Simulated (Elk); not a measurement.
# NaH (Fm-3m): optical spectra by all-electron TDDFT kernels and BSE

Aim: the absorption spectrum of NaH (Fm-3m) from independent particles, RPA, two TDDFT kernels and the Bethe-Salpeter equation.

Method: PBE with a scissors shift, linear response and BSE, all-electron APW+lo, in Elk 11.2.3 (patched build).

## Step 1: The starting structure

Symmetry: Fm-3m, No. 225, cubic system. The conventional cell has a = 4.773 Å, b = 4.773 Å, c = 4.773 Å, α = 90.00°, β = 90.00°, γ = 90.00°. Nearest to Na lie 6 H at 2.39 Å. Nearest to H lie 6 Na at 2.39 Å. Farther neighbours are not listed.

The cell and positions are those that the Materials Project relaxed with its own functionals (PBE, PBE+U or r2SCAN), kept fixed.

## Step 2: Ground state

elk.in

```
tasks
  0

xctype
  20

rgkmax
  8.5

gmaxvr
  18.0

lmaxapw
  10

lmaxo
  8

nxlo
  2

lorbcnd
  .true.

autolinengy
  .true.

tshift
  .false.

ngridk
  8 8 8

swidth
  0.0005

maxscl
  80

sppath
  './'

avec
  -0.0000000000 4.5096833651 4.5096833651
  4.5096833651 -0.0000000000 4.5096833651
  4.5096833651 4.5096833651 -0.0000000000

atoms
  2
  'Na.in'
  1
  0.0000000000 0.0000000000 0.0000000000
  'H.in'
  1
  0.5000000000 0.5000000000 0.5000000000
```

Run with:

```sh
OMP_NUM_THREADS=4 elk > log
```

Numbers of over 12 decimals in the logs are rounded to 6 here.

Log:

```text
┌─────────────────────────┐
│ Elk code version 11.2.3 │
└─────────────────────────┘

All units are atomic (Hartree, Bohr, etc.)

┌─────────────────────────────────────────────────┐
│ Ground-state run starting from atomic densities │
└─────────────────────────────────────────────────┘

Lattice vectors :
  -0.000000000       4.509683365       4.509683365
   4.509683365      -0.000000000       4.509683365
   4.509683365       4.509683365      -0.000000000

Reciprocal lattice vectors :
 -0.6966326456      0.6966326456      0.6966326456
  0.6966326456     -0.6966326456      0.6966326456
  0.6966326456      0.6966326456     -0.6966326456

Unit cell volume      :    183.4290624
Brillouin zone volume :    1.352295052

Muffin-tin inner radius fraction :   0.1000000000E-01

Nuclei treated as point charges

Species : 1 (Na)
 parameters loaded from : Na.in
 name : sodium
 nuclear charge    :   -11.00000000
 electronic charge :    11.00000000
 atomic mass :    41907.78703
 muffin-tin radius :    2.200000000
 number of radial points in muffin-tin :    793
 inner part over the whole radius :   0.9883648912E-02
 number on inner part of muffin-tin    :    551
 approximate nuclear radius :   0.5574345702E-04
 number of mesh points to nuclear radius :    238
 atomic positions (lattice), magnetic fields (Cartesian) :
  1 :   0.00000000  0.00000000  0.00000000    0.00000000  0.00000000  0.00000000

Species : 2 (H)
 parameters loaded from : H.in
 name : hydrogen
 nuclear charge    :   -1.000000000
 electronic charge :    1.000000000
 atomic mass :    1837.362221
 muffin-tin radius :    1.400000000
 number of radial points in muffin-tin :    393
 inner part over the whole radius :   0.9705542320E-02
 number on inner part of muffin-tin    :    258
 approximate nuclear radius :   0.2766748019E-04
 number of mesh points to nuclear radius :     78
 atomic positions (lattice), magnetic fields (Cartesian) :
  1 :   0.50000000  0.50000000  0.50000000    0.00000000  0.00000000  0.00000000

Total number of atoms per unit cell :    2
Total muffin-tin volume :    56.09627842
 ratio of muffin-tin to unit cell volume :   0.3058200140

Spin treatment :
 spin-unpolarised

Number of Bravais lattice symmetries :   48
Number of crystal symmetries         :   48
Crystal has inversion symmetry
Real symmetric eigensolver will be used

k-point grid :      8     8     8
k-point offset :    0.000000000       0.000000000       0.000000000
k-point set is reduced with full crystal symmetry group
Total number of k-points :       29

Muffin-tin radius times maximum |G+k| :    8.500000000
 using average radius
Maximum |G+k| for APW functions       :    4.722222222
Maximum (1/2)|G+k|²                   :    11.14969136
Maximum |G| for potential and density :    18.00000000
Constant for pseudocharge density :   10
 order of it for each species :   17  17
[...]
│ Loop number : 1 │
└─────────────────┘

Energies :
 Fermi                       :    -0.109587
 sum of occupied eigenvalues :     -84.658128312314
 electron kinetic            :      163.04791891057
 core electron kinetic       :      112.86166308279
 Coulomb                     :     -311.39597286198
 Coulomb potential           :     -228.72490767330
 nuclear-nuclear             :     -32.337486306933
 electron-nuclear            :     -330.09443709757
 Hartree                     :      51.035950542514
 Madelung                    :     -197.03351902533
 xc potential                :     -18.981139549587
 exchange                    :     -14.351414571449
 correlation                 :    -0.413035
 electron entropic           :    -0.10171065025604E-11
 total energy                :     -163.11250326071

Difference between fixed linearisation and Fermi energies (dlefe) :  -0.4322645560E-01

Density of states at Fermi energy :   0.2000036651E-06
 (states/Hartree/unit cell)

Estimated indirect band gap :   0.1824867977
 from k-point 29 to k-point 5
Estimated direct band gap   :   0.2075991778
 at k-point 5

Charges :
 core                        :    2.000000000
 valence                     :    10.00000000
 interstitial                :    1.118629021
 muffin-tins (core leakage)
  species : 1 (Na)
   atom 1                    :    10.02789841     ( -0.9715865312E-07)
  species : 2 (H)
   atom 1                    :   0.8534725703     (   0.000000000    )
 total in muffin-tins        :    10.88137098
 total calculated charge     :    11.99999363
 total charge                :    12.00000000
 error                       :   0.6368455759E-05

[... loops left out ...]

┌──────────────────┐
│ Loop number : 18 │
└──────────────────┘

Energies :
 Fermi                       :    -0.17528376402805E-01
 sum of occupied eigenvalues :     -84.449617553662
 electron kinetic            :      163.10768821505
 core electron kinetic       :      112.82117119055
 Coulomb                     :     -311.39426316893
 Coulomb potential           :     -228.55003855009
 nuclear-nuclear             :     -32.337486306933
 electron-nuclear            :     -330.24969978550
 Hartree                     :      51.192922923494
 Madelung                    :     -197.11924389389
 xc potential                :     -19.007267218622
 exchange                    :     -14.329233602340
 correlation                 :    -0.416581
 electron entropic           :    -0.10146046192518E-11
 total energy                :     -163.03238972425

Difference between fixed linearisation and Fermi energies (dlefe) :  -0.5163767537E-01

Density of states at Fermi energy :   0.2000065653E-06
 (states/Hartree/unit cell)

Estimated indirect band gap :   0.1405423430
 from k-point 29 to k-point 5
Estimated direct band gap   :   0.1727308209
 at k-point 5

Charges :
 core                        :    2.000000000
 valence                     :    10.00000000
 interstitial                :    1.187616786
 muffin-tins (core leakage)
  species : 1 (Na)
   atom 1                    :    10.06002741     ( -0.9715865668E-07)
  species : 2 (H)
   atom 1                    :   0.7523558009     (   0.000000000    )
 total in muffin-tins        :    10.81238321
 total calculated charge     :    11.99999471
 total charge                :    12.00000000
 error                       :   0.5286440947E-05

┌──────────────────────────────┐
│ Self-consistent loop stopped │
└──────────────────────────────┘

Wrote STATE.OUT
```

The job ended after 15 s (4 threads of Arm Neoverse V1, shared host; peak memory 0.14 GiB).

Gap 3.82 eV, least direct gap 4.70 eV on this mesh.

## Step 3: TB09 potential

elk.in: that of step 2 with these lines changed.

```diff
@@ -4,3 +4,3 @@
 xctype
-  20
+  100 208 12
 
@@ -18,9 +18,3 @@
 
-nxlo
-  2
-
 lorbcnd
-  .true.
-
-autolinengy
   .true.
@@ -37,3 +31,15 @@
 maxscl
-  80
+  200
+
+mixtype
+  1
+
+epspot
+  1.e-5
+
+epsengy
+  1.0
+
+beta0
+  0.05
```

Run with:

```sh
OMP_NUM_THREADS=4 elk > log
```

Log:

```text
┌─────────────────────────┐
│ Elk code version 11.2.3 │
└─────────────────────────┘

All units are atomic (Hartree, Bohr, etc.)

┌─────────────────────────────────────────────────┐
│ Ground-state run starting from atomic densities │
└─────────────────────────────────────────────────┘

Lattice vectors :
  -0.000000000       4.509683365       4.509683365
   4.509683365      -0.000000000       4.509683365
   4.509683365       4.509683365      -0.000000000

Reciprocal lattice vectors :
 -0.6966326456      0.6966326456      0.6966326456
[...]
valence                     :    10.00000000
 interstitial                :    1.042388421
 muffin-tins (core leakage)
  species : 1 (Na)
   atom 1                    :    10.02699654     ( -0.9715865179E-07)
  species : 2 (H)
   atom 1                    :   0.9306150427     (   0.000000000    )
 total in muffin-tins        :    10.95761158
 total calculated charge     :    11.99999126
 total charge                :    12.00000000
 error                       :   0.8742573929E-05

Tran-Blaha '09 constant c :    1.357276604

┌──────────────────────────────┐
│ Self-consistent loop stopped │
└──────────────────────────────┘

Wrote STATE.OUT
[key lines of the parts left out:]
total energy                :     -148.05548184297
```

Wall time 70 s (4 threads); peak memory 0.14 GiB.

Gap 6.76 eV, least direct gap 7.30 eV on this mesh. The shift taken is 2.595 eV.

## Step 4: Shifted mesh for spectra

Spectra converge faster on a mesh shifted off the symmetry points, so the states are solved again there.

elk.in: that of step 3 with these lines changed.

```diff
@@ -4,3 +4,3 @@
 xctype
-  100 208 12
+  20
 
@@ -18,3 +18,9 @@
 
+nxlo
+  2
+
 lorbcnd
+  .true.
+
+autolinengy
   .true.
@@ -25,3 +31,3 @@
 ngridk
-  8 8 8
+  4 4 4
 
@@ -31,15 +37,9 @@
 maxscl
-  200
+  80
 
-mixtype
-  1
+vkloff
+  0.05 0.15 0.25
 
-epspot
-  1.e-5
-
-epsengy
-  1.0
-
-beta0
-  0.05
+nempty
+  10
```

Run with:

```sh
OMP_NUM_THREADS=4 elk > log
```

Log:

```text
┌─────────────────────────┐
│ Elk code version 11.2.3 │
└─────────────────────────┘

All units are atomic (Hartree, Bohr, etc.)

┌─────────────────────────────────────────────────┐
│ Ground-state run starting from atomic densities │
└─────────────────────────────────────────────────┘

Lattice vectors :
  -0.000000000       4.509683365       4.509683365
   4.509683365      -0.000000000       4.509683365
   4.509683365       4.509683365      -0.000000000

Reciprocal lattice vectors :
 -0.6966326456      0.6966326456      0.6966326456
[...]
Charges :
 core                        :    2.000000000
 valence                     :    10.00000000
 interstitial                :    1.187661310
 muffin-tins (core leakage)
  species : 1 (Na)
   atom 1                    :    10.06007659     ( -0.9715865446E-07)
  species : 2 (H)
   atom 1                    :   0.7522620991     (   0.000000000    )
 total in muffin-tins        :    10.81233869
 total calculated charge     :    11.99999449
 total charge                :    12.00000000
 error                       :   0.5507457452E-05

┌──────────────────────────────┐
│ Self-consistent loop stopped │
└──────────────────────────────┘

Wrote STATE.OUT
[key lines of the parts left out:]
total energy                :     -163.03239137204
```

The job ended after 28 s (4 threads; peak memory 0.15 GiB).

Gap 3.92 eV, least direct gap 4.75 eV on this mesh.

## Step 5: Independent particles

The simplest spectrum: a sum over transitions, no local fields.

elk.in: that of step 4 with these lines changed.

```diff
@@ -1,3 +1,4 @@
 tasks
-  0
+  120
+  121
 
@@ -33,8 +34,2 @@
 
-swidth
-  0.0005
-
-maxscl
-  80
-
 vkloff
@@ -44,2 +39,20 @@
   10
+
+swidth
+  0.00551
+
+scissor
+  0.09537
+
+gmaxrf
+  2.5
+
+wplot
+  325 100 0
+  0.0 0.5988
+
+optcomp
+  1 1
+  2 2
+  3 3
```

Run with:

```sh
OMP_NUM_THREADS=4 elk > log
```

Log:

```text
┌─────────────────────────────────┐
│ Elk code version 11.2.3 started │
└─────────────────────────────────┘

Info(readinput): the functional depends on the density's gradient
 muffin-tin radial points multiplied by    2.00000
 (not where nrmtscf is given)

┌────────────────────┐
│ Current task : 120 │
└────────────────────┘

Info(genpmat): 1 of 64 k-points
Info(genpmat): 3 of 64 k-points
[... further progress lines ...]

Info(writepmat):
 momentum matrix elements written to file PMAT.OUT

┌────────────────────┐
│ Current task : 121 │
└────────────────────┘
Info(dielectric): 1 of 64 k-points
Info(dielectric): 2 of 64 k-points
[... further progress lines ...]

Info(dielectric):
 dielectric tensor written to EPSILON_ij.OUT
 optical conductivity written to SIGMA_ij.OUT
 for components
  i = 1, j = 1
  i = 2, j = 2
  i = 3, j = 3

┌──────────────────┐
│ Elk code stopped │
└──────────────────┘
```

Run time: 1 s. Hardware: 4 threads; peak memory 0.09 GiB; 2.8 s of CPU time.

ε(0) = 2.54, tallest peak 8.53 at 8.12 eV.

## Step 6: RPA with local fields

Local fields come in through the Hartree kernel.

elk.in: that of step 5 with these lines changed.

```diff
@@ -1,4 +1,3 @@
 tasks
-  120
-  121
+  320
 
@@ -47,3 +46,3 @@
 gmaxrf
-  2.5
+  1.5
 
@@ -57,2 +56,5 @@
   3 3
+
+fxctype
+  1
```

Run with:

```sh
OMP_NUM_THREADS=4 elk > log
```

Log:

```text
┌─────────────────────────────────┐
│ Elk code version 11.2.3 started │
└─────────────────────────────────┘

Info(readinput): the functional depends on the density's gradient
 muffin-tin radial points multiplied by    2.00000
 (not where nrmtscf is given)

┌────────────────────┐
│ Current task : 320 │
└────────────────────┘
Info(tddftlr): 1 of 64 k-points
Info(tddftlr): 2 of 64 k-points
[... further progress lines ...]

Info(tddftlr):
 Dielectric tensor written to EPSILON_TDDFT_ij.OUT
 Inverse written to EPSINV_TDDFT_ij.OUT
 Macroscopic part written to EPSM_TDDFT_ij.OUT
 for components
  i = 1, j = 1
  i = 2, j = 2
  i = 3, j = 3

 Faraday angle parameters Δδ and Δβ written to FARADAY.OUT
 MOKE Kerr angle written to KERR_TDDFT.OUT
 Magnetic linear dichroism (MLD) spectrum written to MLD.OUT

 Note that the q-vector is zero and therefore the head of the
 tensor is a 3 × 3 matrix and the wings are 3 × ngrf matrices

┌──────────────────┐
│ Elk code stopped │
└──────────────────┘
```

Run time: 1.9 s. Hardware: 4 threads; peak memory 0.1 GiB; 6.5 s of CPU time.

ε(0) = 2.37, tallest peak 6.45 at 8.22 eV.

## Step 7: Bootstrap kernel

The bootstrap kernel is long-ranged and tied to the screening, and can bind an exciton.

elk.in: that of step 6 with these lines changed.

```diff
@@ -58,3 +58,3 @@
 fxctype
-  1
+  210
```

Run with:

```sh
OMP_NUM_THREADS=4 elk > log
```

Log:

```text
┌─────────────────────────────────┐
│ Elk code version 11.2.3 started │
└─────────────────────────────────┘

Info(readinput): the functional depends on the density's gradient
 muffin-tin radial points multiplied by    2.00000
 (not where nrmtscf is given)

┌────────────────────┐
│ Current task : 320 │
└────────────────────┘
Info(tddftlr): 1 of 64 k-points
Info(tddftlr): 2 of 64 k-points
[... further progress lines ...]
Info(tddftlr): done 10 bootstrap iterations
 head of matrix v⁻¹⸍² f_xc v⁻¹⸍² :   0.2931123645
  multiplied by -4π gives α :   -3.683358604

Info(tddftlr):
 Dielectric tensor written to EPSILON_TDDFT_ij.OUT
 Inverse written to EPSINV_TDDFT_ij.OUT
 Macroscopic part written to EPSM_TDDFT_ij.OUT
 for components
  i = 1, j = 1
  i = 2, j = 2
  i = 3, j = 3

 Faraday angle parameters Δδ and Δβ written to FARADAY.OUT
 MOKE Kerr angle written to KERR_TDDFT.OUT
 Magnetic linear dichroism (MLD) spectrum written to MLD.OUT

 Note that the q-vector is zero and therefore the head of the
 tensor is a 3 × 3 matrix and the wings are 3 × ngrf matrices

┌──────────────────┐
│ Elk code stopped │
└──────────────────┘
```

It took 2 s on 4 threads; peak memory 0.1 GiB.

ε(0) = 2.89, tallest peak 24.2 at 7.07 eV.

## Step 8: Adiabatic LDA kernel

A local kernel lacks the 1/q² term that binds excitons in a solid.

elk.in: that of step 7 with these lines changed.

```diff
@@ -58,3 +58,3 @@
 fxctype
-  210
+  3
```

Run with:

```sh
OMP_NUM_THREADS=4 elk > log
```

Log:

```text
┌─────────────────────────────────┐
│ Elk code version 11.2.3 started │
└─────────────────────────────────┘

Info(readinput): the functional depends on the density's gradient
 muffin-tin radial points multiplied by    2.00000
 (not where nrmtscf is given)

┌────────────────────┐
│ Current task : 320 │
└────────────────────┘
Info(tddftlr): 1 of 64 k-points
Info(tddftlr): 2 of 64 k-points
[... further progress lines ...]

Info(tddftlr):
 Dielectric tensor written to EPSILON_TDDFT_ij.OUT
 Inverse written to EPSINV_TDDFT_ij.OUT
 Macroscopic part written to EPSM_TDDFT_ij.OUT
 for components
  i = 1, j = 1
  i = 2, j = 2
  i = 3, j = 3

 Faraday angle parameters Δδ and Δβ written to FARADAY.OUT
 MOKE Kerr angle written to KERR_TDDFT.OUT
 Magnetic linear dichroism (MLD) spectrum written to MLD.OUT

 Note that the q-vector is zero and therefore the head of the
 tensor is a 3 × 3 matrix and the wings are 3 × ngrf matrices

┌──────────────────┐
│ Elk code stopped │
└──────────────────┘
```

The job ended after 2.6 s (4 threads; peak memory 0.1 GiB).

ε(0) = 2.52, tallest peak 8.26 at 8.17 eV.

## Step 9: Inverse dielectric matrix

The static inverse dielectric matrix screens the electron-hole attraction in the next steps.

elk.in: that of step 8 with these lines changed.

```diff
@@ -1,3 +1,3 @@
 tasks
-  320
+  180
 
@@ -46,3 +46,3 @@
 gmaxrf
-  1.5
+  2.5
 
@@ -56,5 +56,2 @@
   3 3
-
-fxctype
-  3
```

Run with:

```sh
OMP_NUM_THREADS=4 elk > log
```

Log:

```text
┌─────────────────────────────────┐
│ Elk code version 11.2.3 started │
└─────────────────────────────────┘

Info(readinput): the functional depends on the density's gradient
 muffin-tin radial points multiplied by    2.00000
 (not where nrmtscf is given)

┌────────────────────┐
│ Current task : 180 │
└────────────────────┘

Info(epsinv): 1 of 8 q-points
Info(epsinv): 2 of 8 q-points
[... further progress lines ...]

Info(writeepsinv):
 inverse RPA dielectric function, ϵ⁻¹(G,G',q,w), written to EPSINV.OUT

┌──────────────────┐
│ Elk code stopped │
└──────────────────┘
```

The job ended after 15 s (4 threads; peak memory 0.1 GiB).

## Step 10: BSE

Light makes an electron and a hole together. The Bethe-Salpeter equation adds their screened attraction and their exchange, in a window of bands around the gap.

elk.in: that of step 9 with these lines changed.

```diff
@@ -1,3 +1,5 @@
 tasks
-  180
+  185
+  186
+  187
 
@@ -57,2 +59,8 @@
 
+nvbse
+  3
+
+ncbse
+  3
+
 sppath
```

Run with:

```sh
OMP_NUM_THREADS=4 elk > log
```

Log:

```text
┌─────────────────────────────────┐
│ Elk code version 11.2.3 started │
└─────────────────────────────────┘

Info(readinput): the functional depends on the density's gradient
 muffin-tin radial points multiplied by    2.00000
 (not where nrmtscf is given)

┌────────────────────┐
│ Current task : 185 │
└────────────────────┘

Info(writehmlbse): setting up BSE Hamiltonian matrix
Info(hmlxbse): 1 of 64 k-points
Info(hmlxbse): 2 of 64 k-points
[... further progress lines ...]

Info(writehmlbse): BSE Hamiltonian matrix written to HMLBSE.OUT

┌────────────────────┐
│ Current task : 186 │
└────────────────────┘
Info(writeevbse): diagonalising the BSE Hamiltonian matrix

Info(writeevbse):
 BSE eigenvectors and eigenvalues written to EVBSE.OUT
 BSE eigenvalues written to EIGVAL_BSE.OUT

┌────────────────────┐
│ Current task : 187 │
└────────────────────┘

Info(dielectric_bse):
 dielectric tensor written to EPSILON_BSE_ij.OUT
 for components
  i = 1, j = 1
  i = 2, j = 2
  i = 3, j = 3

┌──────────────────┐
│ Elk code stopped │
└──────────────────┘
```

Run time: 25 s. Hardware: 4 threads; peak memory 0.12 GiB.

ε(0) = 3.09, tallest peak 31.9 at 5.77 eV; lowest state 5.741 eV.

The ε₂, BSE has structure finer than the step of the table below, so its rows give means over 0.5 eV, whole bins alone (the curve runs from 0 to 16.2 eV). Peaks (eV: height): 5.77: 31.9.

Broadening 0.15 eV; scissors 2.60 eV from TB09; shifted mesh; transition window only; mean of xx, yy and zz. Limits: finite bands, cutoff and mesh; coarse k mesh; exciton not shown settled in the k mesh. The ε₂, BSE by photon energy; means over each step:

photon energy (eV), ε₂, BSE and a bar:
```
      0.5        0.0 
      1.0        0.0 
      1.5        0.0 
      2.0        0.0 
      2.5        0.1 
      3.0        0.1 
      3.5        0.1 
      4.0        0.2 #
      4.5        0.5 #
      5.0        1.4 ###
      5.5       11.7 #########################
      6.0       13.9 ##############################
      6.5        3.1 #######
      7.0        2.2 #####
      7.5        1.3 ###
      8.0        0.8 ##
      8.5        0.4 #
      9.0        0.5 #
      9.5        0.5 #
     10.0        0.6 #
     10.5        0.4 #
     11.0        0.2 
     11.5        0.1 
     12.0        0.2 
     12.5        0.2 
     13.0        0.3 #
     13.5        0.2 
     14.0        0.1 
     14.5        0.1 
     15.0        0.1 
     15.5        0.1
```

(Part 1 of 2 ends here.)

[Paths, hosts, dates, memory and timing lines, banners, echoed tables and standing remarks are left out of the program output.]

[Logs are printed without paths, hosts, clocks, repeated set-up lines and the standing remarks that a program may print on its own settings, such as how far it seeks lower states.]

[Runs of the session that timed out or met a known fault of the program may be left out.]

[Hosts, paths, dates, database ids (printed as entryN), source tags and the programs' standing remarks are cut or masked in the printed files.]
